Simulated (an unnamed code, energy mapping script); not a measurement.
# EuO: J from the energies of magnetic orders

How strongly do the moments of EuO couple under PBEsol+U (6 eV)? The plan is to run several orders and fit a Heisenberg model.

Method: PBEsol with U = 6 eV on Eu f, ortho-atomic projectors; plane waves, U on orthogonalised atomic orbitals unless named otherwise, collinear spin, no spin–orbit coupling, in the unnamed code.

**What experiment says.**

“Measurements of thermodynamic and transport properties of EuC2: a low-temperature analogue of EuO” (2011, arxiv:1103.0980) quotes from earlier work for EuO (bulk crystal): ordering temperature (Curie temperature, quoted) 69 K [literature value quoted in passing, without reference or sample details].

Most raw output is cut from this account.

## Step 1: Set-up

The structure is cubic, space group Fm-3m (No. 225). The conventional cell has a = 5.144 Å, b = 5.144 Å, c = 5.144 Å, α = 90.00°, β = 90.00°, γ = 90.00°. Nearest to Eu lie 6 O at 2.57 Å. Nearest to O lie 6 Eu at 2.57 Å. Farther neighbours and most contacts between anions are not listed.

A Hubbard U penalises fractional filling of the shell. It raises the cost of virtual hops to the neighbours, so couplings that rest on such hops usually weaken.

## Step 2: Run 1 (parallel; cell A, 4 atoms)

The parallel order is the zero of energy for this cell and mesh.

Input file input.yaml:

```yaml
crystal:
  lattice:
    - [0.0, -2.57195, -2.57195]
    - [-2.57195, 0.0, -2.57195]
    - [2.57195, 2.57195, -5.1439]
  atoms:
    - { symbol: Eu, position: [0.5, 0.5, 0.5], spin: 7.0 }
    - { symbol: Eu, position: [0.0, 0.0, 0.0], spin: 7.0 }
    - { symbol: O, position: [0.75, 0.75, 0.75] }
    - { symbol: O, position: [0.25, 0.25, 0.25] }
magnetization:
  spin_polarized: true
kpoints:
  mp_grid: { grid: [9, 9, 9] }
hamiltonian:
  xc: pbesol
  hubbard:
    sites:
      - { species: Eu, l: f, u_eff: 6.0 }
      - { site: 0, l: f, u_eff: 6.0, starting_ns: [{ spin: up, occupation_matrix: eu1_major }, { spin: down, occupation_matrix: eu1_minor }] }
      - { site: 1, l: f, u_eff: 6.0, starting_ns: [{ spin: up, occupation_matrix: eu1_major }, { spin: down, occupation_matrix: eu1_minor }] }
    projectors: ortho-atomic
    occupation_matrices:
      eu1_major:
        matrix:
          - [0.987, 0.0, 0.0, 0.0, 0.0, 0.0, 0.0]
          - [0.0, 0.991, 0.0, 0.0, 0.0, 0.003, 0.0]
          - [0.0, 0.0, 0.991, 0.0, 0.0, 0.0, -0.003]
          - [0.0, 0.0, 0.0, 0.993, 0.0, 0.0, 0.0]
          - [0.0, 0.0, 0.0, 0.0, 0.986, 0.0, 0.0]
          - [0.0, 0.003, 0.0, 0.0, 0.0, 0.989, 0.0]
          - [0.0, 0.0, -0.003, 0.0, 0.0, 0.0, 0.989]
      eu1_minor:
        matrix:
          - [0.005, 0.0, 0.0, 0.0, 0.0, 0.0, 0.0]
          - [0.0, 0.003, 0.0, 0.0, 0.0, -0.001, 0.0]
          - [0.0, 0.0, 0.003, 0.0, 0.0, 0.0, 0.001]
          - [0.0, 0.0, 0.0, 0.002, 0.0, 0.0, 0.0]
          - [0.0, 0.0, 0.0, 0.0, 0.001, 0.0, 0.0]
          - [0.0, -0.001, 0.0, 0.0, 0.0, 0.004, 0.0]
          - [0.0, 0.0, 0.001, 0.0, 0.0, 0.0, 0.004]
scf:
  occupations: { method: fermi_dirac, width: 0.05 }
output:
  eigenvalues: true
```

Launch:

```sh
dft run input.yaml --threads 8 --pin off --max-ram 61440MiB --backend cuda --events-out ev --progress --plain --runs-dir out --max-vram 78GiB
```

Elapsed: 3.2 s, on 1 × NVIDIA GB200 with 8 threads of Arm Neoverse V2, shared host; peak memory 1.3 GiB; 13 s of CPU time.

Spin moment in the sphere by atom:

```
atom  spin moment in the sphere (μB)
 Eu1                            6.76
 Eu2                            6.76
  O3                           -0.09
  O4                           -0.09
```

The run ends ferromagnetic.

## Step 3: Run 2 (compensated +−; cell A, 4 atoms)

This order reverses 6 of the 12 neighbours at 3.64 Å, 6 of the 6 neighbours at 5.14 Å and 12 of the 24 neighbours at 6.30 Å, counted for an average magnetic atom.

input.yaml, as its differences from that of step 2:

```diff
@@ -7,3 +7,3 @@
     - { symbol: Eu, position: [0.5, 0.5, 0.5], spin: 7.0 }
-    - { symbol: Eu, position: [0.0, 0.0, 0.0], spin: 7.0 }
+    - { symbol: Eu, position: [0.0, 0.0, 0.0], spin: -7.0 }
     - { symbol: O, position: [0.75, 0.75, 0.75] }
@@ -20,3 +20,3 @@
       - { site: 0, l: f, u_eff: 6.0, starting_ns: [{ spin: up, occupation_matrix: eu1_major }, { spin: down, occupation_matrix: eu1_minor }] }
-      - { site: 1, l: f, u_eff: 6.0, starting_ns: [{ spin: up, occupation_matrix: eu1_major }, { spin: down, occupation_matrix: eu1_minor }] }
+      - { site: 1, l: f, u_eff: 6.0, starting_ns: [{ spin: up, occupation_matrix: eu1_minor }, { spin: down, occupation_matrix: eu1_major }] }
     projectors: ortho-atomic
```

Elapsed: 2.7 s, on 1 × NVIDIA GB200 with 8 threads; peak memory 1.3 GiB.

Spin moment in the sphere by atom:

```
atom  spin moment in the sphere (μB)
 Eu1                            6.75
 Eu2                           -6.75
  O3                            0.00
  O4                            0.00
```

The run ends antiferromagnetic, 22.63 meV a magnetic atom above the parallel order of its cell.

## Step 4: Run 3 (parallel; cell B, 4 atoms)

A new cell needs its own zero of energy.

This run holds the same structure in another cell (c 6.300 → 5.144 Å, α 73.2 → 90.0°, β 73.2 → 90.0°, γ 60.0 → 90.0°).

input.yaml, as its differences from that of step 3:

```diff
@@ -3,9 +3,9 @@
     - [0.0, -2.57195, -2.57195]
-    - [-2.57195, 0.0, -2.57195]
-    - [2.57195, 2.57195, -5.1439]
+    - [0.0, 2.57195, -2.57195]
+    - [5.1439, 0.0, 0.0]
   atoms:
     - { symbol: Eu, position: [0.5, 0.5, 0.5], spin: 7.0 }
-    - { symbol: Eu, position: [0.0, 0.0, 0.0], spin: -7.0 }
-    - { symbol: O, position: [0.75, 0.75, 0.75] }
-    - { symbol: O, position: [0.25, 0.25, 0.25] }
+    - { symbol: Eu, position: [0.0, 0.0, 0.0], spin: 7.0 }
+    - { symbol: O, position: [0.5, 0.5, 0.0] }
+    - { symbol: O, position: [0.0, 0.0, 0.5] }
 magnetization:
@@ -13,3 +13,3 @@
 kpoints:
-  mp_grid: { grid: [9, 9, 9] }
+  mp_grid: { grid: [8, 8, 6] }
 hamiltonian:
@@ -20,3 +20,3 @@
       - { site: 0, l: f, u_eff: 6.0, starting_ns: [{ spin: up, occupation_matrix: eu1_major }, { spin: down, occupation_matrix: eu1_minor }] }
-      - { site: 1, l: f, u_eff: 6.0, starting_ns: [{ spin: up, occupation_matrix: eu1_minor }, { spin: down, occupation_matrix: eu1_major }] }
+      - { site: 1, l: f, u_eff: 6.0, starting_ns: [{ spin: up, occupation_matrix: eu1_major }, { spin: down, occupation_matrix: eu1_minor }] }
     projectors: ortho-atomic
```

Wall time 2.4 s (1 × NVIDIA GB200 with 8 threads); peak memory 1.1 GiB; 7.2 s of CPU time.

The run ends ferromagnetic. For each magnetic atom its energy differs from the parallel run of the first cell by 0.24 meV, an error that one common reference would have brought in.

## Step 5: Compensated +− start in cell B (4 atoms)

This order reverses 8 of the 12 neighbours at 3.64 Å, 0 of the 6 neighbours at 5.14 Å and 16 of the 24 neighbours at 6.30 Å, counted for an average magnetic atom.

input.yaml, as its differences from that of step 4:

```diff
@@ -7,3 +7,3 @@
     - { symbol: Eu, position: [0.5, 0.5, 0.5], spin: 7.0 }
-    - { symbol: Eu, position: [0.0, 0.0, 0.0], spin: 7.0 }
+    - { symbol: Eu, position: [0.0, 0.0, 0.0], spin: -7.0 }
     - { symbol: O, position: [0.5, 0.5, 0.0] }
@@ -20,3 +20,3 @@
       - { site: 0, l: f, u_eff: 6.0, starting_ns: [{ spin: up, occupation_matrix: eu1_major }, { spin: down, occupation_matrix: eu1_minor }] }
-      - { site: 1, l: f, u_eff: 6.0, starting_ns: [{ spin: up, occupation_matrix: eu1_major }, { spin: down, occupation_matrix: eu1_minor }] }
+      - { site: 1, l: f, u_eff: 6.0, starting_ns: [{ spin: up, occupation_matrix: eu1_minor }, { spin: down, occupation_matrix: eu1_major }] }
     projectors: ortho-atomic
```

Run time: 1.6 s. Hardware: 1 × NVIDIA GB200 with 8 threads; peak memory 1.1 GiB.

The run ends antiferromagnetic, 23.73 meV a magnetic atom above the parallel order of its cell.

## Step 6: Order 5: parallel, cell C of 6 atoms

input.yaml, as its differences from that of step 5:

```diff
@@ -2,10 +2,12 @@
   lattice:
-    - [0.0, -2.57195, -2.57195]
+    - [0.0, 2.57195, 2.57195]
     - [0.0, 2.57195, -2.57195]
-    - [5.1439, 0.0, 0.0]
+    - [-7.71585, -2.57195, 0.0]
   atoms:
-    - { symbol: Eu, position: [0.5, 0.5, 0.5], spin: 7.0 }
-    - { symbol: Eu, position: [0.0, 0.0, 0.0], spin: -7.0 }
+    - { symbol: Eu, position: [0.0, 0.0, 0.0], spin: 7.0 }
+    - { symbol: Eu, position: [0.333333333, 0.333333333, 0.666666667], spin: 7.0 }
+    - { symbol: Eu, position: [0.666666667, 0.666666667, 0.333333333], spin: 7.0 }
+    - { symbol: O, position: [0.833333333, 0.833333333, 0.666666667] }
+    - { symbol: O, position: [0.166666667, 0.166666667, 0.333333333] }
     - { symbol: O, position: [0.5, 0.5, 0.0] }
-    - { symbol: O, position: [0.0, 0.0, 0.5] }
 magnetization:
@@ -13,3 +15,3 @@
 kpoints:
-  mp_grid: { grid: [8, 8, 6] }
+  mp_grid: { grid: [8, 8, 8] }
 hamiltonian:
@@ -20,3 +22,4 @@
       - { site: 0, l: f, u_eff: 6.0, starting_ns: [{ spin: up, occupation_matrix: eu1_major }, { spin: down, occupation_matrix: eu1_minor }] }
-      - { site: 1, l: f, u_eff: 6.0, starting_ns: [{ spin: up, occupation_matrix: eu1_minor }, { spin: down, occupation_matrix: eu1_major }] }
+      - { site: 1, l: f, u_eff: 6.0, starting_ns: [{ spin: up, occupation_matrix: eu1_major }, { spin: down, occupation_matrix: eu1_minor }] }
+      - { site: 2, l: f, u_eff: 6.0, starting_ns: [{ spin: up, occupation_matrix: eu1_major }, { spin: down, occupation_matrix: eu1_minor }] }
     projectors: ortho-atomic
```

Wall time 3.2 s (1 × NVIDIA GB200 with 8 threads); peak memory 1.3 GiB; 11 s of CPU time.

The run ends ferromagnetic. For each magnetic atom its energy differs from the parallel run of the first cell by 0.06 meV, an error that one common reference would have brought in.

## Step 7: Run 6 (uncompensated ++−; cell C, 6 atoms)

This order reverses 5.33 of the 12 neighbours at 3.64 Å, 1.33 of the 6 neighbours at 5.14 Å and 16 of the 24 neighbours at 6.30 Å, counted for an average magnetic atom.

input.yaml, as its differences from that of step 6:

```diff
@@ -8,3 +8,3 @@
     - { symbol: Eu, position: [0.333333333, 0.333333333, 0.666666667], spin: 7.0 }
-    - { symbol: Eu, position: [0.666666667, 0.666666667, 0.333333333], spin: 7.0 }
+    - { symbol: Eu, position: [0.666666667, 0.666666667, 0.333333333], spin: -7.0 }
     - { symbol: O, position: [0.833333333, 0.833333333, 0.666666667] }
@@ -23,3 +23,3 @@
       - { site: 1, l: f, u_eff: 6.0, starting_ns: [{ spin: up, occupation_matrix: eu1_major }, { spin: down, occupation_matrix: eu1_minor }] }
-      - { site: 2, l: f, u_eff: 6.0, starting_ns: [{ spin: up, occupation_matrix: eu1_major }, { spin: down, occupation_matrix: eu1_minor }] }
+      - { site: 2, l: f, u_eff: 6.0, starting_ns: [{ spin: up, occupation_matrix: eu1_minor }, { spin: down, occupation_matrix: eu1_major }] }
     projectors: ortho-atomic
```

It took 2.9 s on 1 × NVIDIA GB200 with 8 threads; peak memory 1.3 GiB.

The run ends ferrimagnetic, 17.06 meV a magnetic atom above the parallel order of its cell.

## Step 8: Order 7: parallel, cell D of 6 atoms

The parallel order again, as the reference for this cell.

This run holds the same structure in another cell (b 3.637 → 5.144 Å, c 8.133 → 6.300 Å, α 102.9 → 114.1°, β 102.9 → 106.8°).

input.yaml, as its differences from that of step 7:

```diff
@@ -2,12 +2,12 @@
   lattice:
-    - [0.0, 2.57195, 2.57195]
-    - [0.0, 2.57195, -2.57195]
-    - [-7.71585, -2.57195, 0.0]
+    - [0.0, -2.57195, -2.57195]
+    - [-5.1439, 0.0, 0.0]
+    - [2.57195, 5.1439, -2.57195]
   atoms:
+    - { symbol: Eu, position: [0.666666667, 0.666666667, 0.333333333], spin: 7.0 }
+    - { symbol: Eu, position: [0.333333333, 0.333333333, 0.666666667], spin: 7.0 }
     - { symbol: Eu, position: [0.0, 0.0, 0.0], spin: 7.0 }
-    - { symbol: Eu, position: [0.333333333, 0.333333333, 0.666666667], spin: 7.0 }
-    - { symbol: Eu, position: [0.666666667, 0.666666667, 0.333333333], spin: -7.0 }
-    - { symbol: O, position: [0.833333333, 0.833333333, 0.666666667] }
-    - { symbol: O, position: [0.166666667, 0.166666667, 0.333333333] }
-    - { symbol: O, position: [0.5, 0.5, 0.0] }
+    - { symbol: O, position: [0.666666667, 0.166666667, 0.333333333] }
+    - { symbol: O, position: [0.333333333, 0.833333333, 0.666666667] }
+    - { symbol: O, position: [0.0, 0.5, 0.0] }
 magnetization:
@@ -23,3 +23,3 @@
       - { site: 1, l: f, u_eff: 6.0, starting_ns: [{ spin: up, occupation_matrix: eu1_major }, { spin: down, occupation_matrix: eu1_minor }] }
-      - { site: 2, l: f, u_eff: 6.0, starting_ns: [{ spin: up, occupation_matrix: eu1_minor }, { spin: down, occupation_matrix: eu1_major }] }
+      - { site: 2, l: f, u_eff: 6.0, starting_ns: [{ spin: up, occupation_matrix: eu1_major }, { spin: down, occupation_matrix: eu1_minor }] }
     projectors: ortho-atomic
```

It took 4.4 s on 1 × NVIDIA GB200 with 8 threads; peak memory 1.5 GiB; 18 s of CPU time.

The run ends ferromagnetic. For each magnetic atom its energy differs from the parallel run of the first cell by -0.04 meV, an error that one common reference would have brought in.

## Step 9: Run 8 (uncompensated ++−; cell D, 6 atoms)

This order reverses 6.67 of the 12 neighbours at 3.64 Å, 2.67 of the 6 neighbours at 5.14 Å and 8 of the 24 neighbours at 6.30 Å, counted for an average magnetic atom.

input.yaml, as its differences from that of step 8:

```diff
@@ -8,3 +8,3 @@
     - { symbol: Eu, position: [0.333333333, 0.333333333, 0.666666667], spin: 7.0 }
-    - { symbol: Eu, position: [0.0, 0.0, 0.0], spin: 7.0 }
+    - { symbol: Eu, position: [0.0, 0.0, 0.0], spin: -7.0 }
     - { symbol: O, position: [0.666666667, 0.166666667, 0.333333333] }
@@ -23,3 +23,3 @@
       - { site: 1, l: f, u_eff: 6.0, starting_ns: [{ spin: up, occupation_matrix: eu1_major }, { spin: down, occupation_matrix: eu1_minor }] }
-      - { site: 2, l: f, u_eff: 6.0, starting_ns: [{ spin: up, occupation_matrix: eu1_major }, { spin: down, occupation_matrix: eu1_minor }] }
+      - { site: 2, l: f, u_eff: 6.0, starting_ns: [{ spin: up, occupation_matrix: eu1_minor }, { spin: down, occupation_matrix: eu1_major }] }
     projectors: ortho-atomic
```

It took 3.6 s on 1 × NVIDIA GB200 with 8 threads; peak memory 1.5 GiB; 14 s of CPU time.

The run ends ferrimagnetic, 22.06 meV a magnetic atom above the parallel order of its cell.

## Step 10: Order 9: parallel, cell E of 6 atoms

This run holds the same structure in another cell (b 5.144 → 3.637 Å, c 6.300 → 8.909 Å, α 114.1 → 90.0°, β 106.8 → 90.0°, γ 90.0 → 120.0°).

Input file input.yaml:

```yaml
crystal:
  lattice:
    - [0.0, 2.57195, 2.57195]
    - [-2.57195, 0.0, -2.57195]
    - [-5.1439, -5.1439, 5.1439]
  atoms:
    - { symbol: Eu, position: [0.0, 0.0, 0.0], spin: 7.0 }
    - { symbol: Eu, position: [0.333333333, 0.666666667, 0.666666667], spin: 7.0 }
    - { symbol: Eu, position: [0.666666667, 0.333333333, 0.333333333], spin: 7.0 }
    - { symbol: O, position: [0.666666667, 0.333333333, 0.833333333] }
    - { symbol: O, position: [0.0, 0.0, 0.5] }
    - { symbol: O, position: [0.333333333, 0.666666667, 0.166666667] }
magnetization:
  spin_polarized: true
kpoints:
  mp_grid: { grid: [9, 9, 3] }
hamiltonian:
  xc: pbesol
  hubbard:
    sites:
      - { species: Eu, l: f, u_eff: 6.0 }
      - { site: 0, l: f, u_eff: 6.0, starting_ns: [{ spin: up, occupation_matrix: eu1_major }, { spin: down, occupation_matrix: eu1_minor }] }
      - { site: 1, l: f, u_eff: 6.0, starting_ns: [{ spin: up, occupation_matrix: eu1_major }, { spin: down, occupation_matrix: eu1_minor }] }
      - { site: 2, l: f, u_eff: 6.0, starting_ns: [{ spin: up, occupation_matrix: eu1_major }, { spin: down, occupation_matrix: eu1_minor }] }
    projectors: ortho-atomic
    occupation_matrices:
      eu1_major:
        matrix:
          - [0.987, 0.0, 0.0, 0.0, 0.0, 0.0, 0.0]
          - [0.0, 0.991, 0.0, 0.0, 0.0, 0.003, 0.0]
          - [0.0, 0.0, 0.991, 0.0, 0.0, 0.0, -0.003]
          - [0.0, 0.0, 0.0, 0.993, 0.0, 0.0, 0.0]
          - [0.0, 0.0, 0.0, 0.0, 0.986, 0.0, 0.0]
          - [0.0, 0.003, 0.0, 0.0, 0.0, 0.989, 0.0]
          - [0.0, 0.0, -0.003, 0.0, 0.0, 0.0, 0.989]
      eu1_minor:
        matrix:
          - [0.005, 0.0, 0.0, 0.0, 0.0, 0.0, 0.0]
          - [0.0, 0.003, 0.0, 0.0, 0.0, -0.001, 0.0]
          - [0.0, 0.0, 0.003, 0.0, 0.0, 0.0, 0.001]
          - [0.0, 0.0, 0.0, 0.002, 0.0, 0.0, 0.0]
          - [0.0, 0.0, 0.0, 0.0, 0.001, 0.0, 0.0]
          - [0.0, -0.001, 0.0, 0.0, 0.0, 0.004, 0.0]
          - [0.0, 0.0, 0.001, 0.0, 0.0, 0.0, 0.004]
scf:
  occupations: { method: fermi_dirac, width: 0.05 }
output:
  eigenvalues: true
```

Elapsed: 2.2 s, on 1 × NVIDIA GB200 with 8 threads; peak memory 1.2 GiB; 6.8 s of CPU time.

The run ends ferromagnetic. For each magnetic atom its energy differs from the parallel run of the first cell by -0.08 meV, an error that one common reference would have brought in.

## Step 11: Run 10 (uncompensated ++−; cell E, 6 atoms)

This order reverses 4 of the 12 neighbours at 3.64 Å, 4 of the 6 neighbours at 5.14 Å and 12 of the 24 neighbours at 6.30 Å, counted for an average magnetic atom.

input.yaml, as its differences from that of step 10:

```diff
@@ -8,3 +8,3 @@
     - { symbol: Eu, position: [0.333333333, 0.666666667, 0.666666667], spin: 7.0 }
-    - { symbol: Eu, position: [0.666666667, 0.333333333, 0.333333333], spin: 7.0 }
+    - { symbol: Eu, position: [0.666666667, 0.333333333, 0.333333333], spin: -7.0 }
     - { symbol: O, position: [0.666666667, 0.333333333, 0.833333333] }
@@ -23,3 +23,3 @@
       - { site: 1, l: f, u_eff: 6.0, starting_ns: [{ spin: up, occupation_matrix: eu1_major }, { spin: down, occupation_matrix: eu1_minor }] }
-      - { site: 2, l: f, u_eff: 6.0, starting_ns: [{ spin: up, occupation_matrix: eu1_major }, { spin: down, occupation_matrix: eu1_minor }] }
+      - { site: 2, l: f, u_eff: 6.0, starting_ns: [{ spin: up, occupation_matrix: eu1_minor }, { spin: down, occupation_matrix: eu1_major }] }
     projectors: ortho-atomic
```

Wall time 1.9 s (1 × NVIDIA GB200 with 8 threads); peak memory 1.2 GiB.

The run ends ferrimagnetic, 15.54 meV a magnetic atom above the parallel order of its cell.

## Step 12: Order 11: parallel, cell F of 8 atoms

input.yaml, as its differences from that of step 11:

```diff
@@ -3,11 +3,13 @@
     - [0.0, 2.57195, 2.57195]
-    - [-2.57195, 0.0, -2.57195]
-    - [-5.1439, -5.1439, 5.1439]
+    - [0.0, 2.57195, -2.57195]
+    - [-10.2878, 0.0, 0.0]
   atoms:
     - { symbol: Eu, position: [0.0, 0.0, 0.0], spin: 7.0 }
-    - { symbol: Eu, position: [0.333333333, 0.666666667, 0.666666667], spin: 7.0 }
-    - { symbol: Eu, position: [0.666666667, 0.333333333, 0.333333333], spin: -7.0 }
-    - { symbol: O, position: [0.666666667, 0.333333333, 0.833333333] }
-    - { symbol: O, position: [0.0, 0.0, 0.5] }
-    - { symbol: O, position: [0.333333333, 0.666666667, 0.166666667] }
+    - { symbol: Eu, position: [0.0, 0.0, 0.5], spin: 7.0 }
+    - { symbol: Eu, position: [0.5, 0.5, 0.25], spin: 7.0 }
+    - { symbol: Eu, position: [0.5, 0.5, 0.75], spin: 7.0 }
+    - { symbol: O, position: [0.0, 0.0, 0.75] }
+    - { symbol: O, position: [0.0, 0.0, 0.25] }
+    - { symbol: O, position: [0.5, 0.5, 0.0] }
+    - { symbol: O, position: [0.5, 0.5, 0.5] }
 magnetization:
@@ -15,3 +17,3 @@
 kpoints:
-  mp_grid: { grid: [9, 9, 3] }
+  mp_grid: { grid: [8, 8, 3] }
 hamiltonian:
@@ -23,3 +25,4 @@
       - { site: 1, l: f, u_eff: 6.0, starting_ns: [{ spin: up, occupation_matrix: eu1_major }, { spin: down, occupation_matrix: eu1_minor }] }
-      - { site: 2, l: f, u_eff: 6.0, starting_ns: [{ spin: up, occupation_matrix: eu1_minor }, { spin: down, occupation_matrix: eu1_major }] }
+      - { site: 2, l: f, u_eff: 6.0, starting_ns: [{ spin: up, occupation_matrix: eu1_major }, { spin: down, occupation_matrix: eu1_minor }] }
+      - { site: 3, l: f, u_eff: 6.0, starting_ns: [{ spin: up, occupation_matrix: eu1_major }, { spin: down, occupation_matrix: eu1_minor }] }
     projectors: ortho-atomic
```

Run time: 4.2 s. Hardware: 1 × NVIDIA GB200 with 8 threads; peak memory 1.2 GiB; 19 s of CPU time.

The run ends ferromagnetic. For each magnetic atom its energy differs from the parallel run of the first cell by 0.24 meV, an error that one common reference would have brought in.

[end of part 1 of 2]

[Logs and program files are shortened in this print: banners, set-up blocks, solver, clock and traceback lines can be left out without a mark of their own.]

[Logs are printed without paths, hosts, clocks, repeated set-up lines and the standing remarks that a program may print on its own settings, such as how far it seeks lower states.]

[Hosts, paths, dates, database ids (printed as entryN), source tags and the programs' standing remarks are cut or masked in the printed files.]

[Where a cell is said to come from a database of computed structures, the database is the Materials Project.]
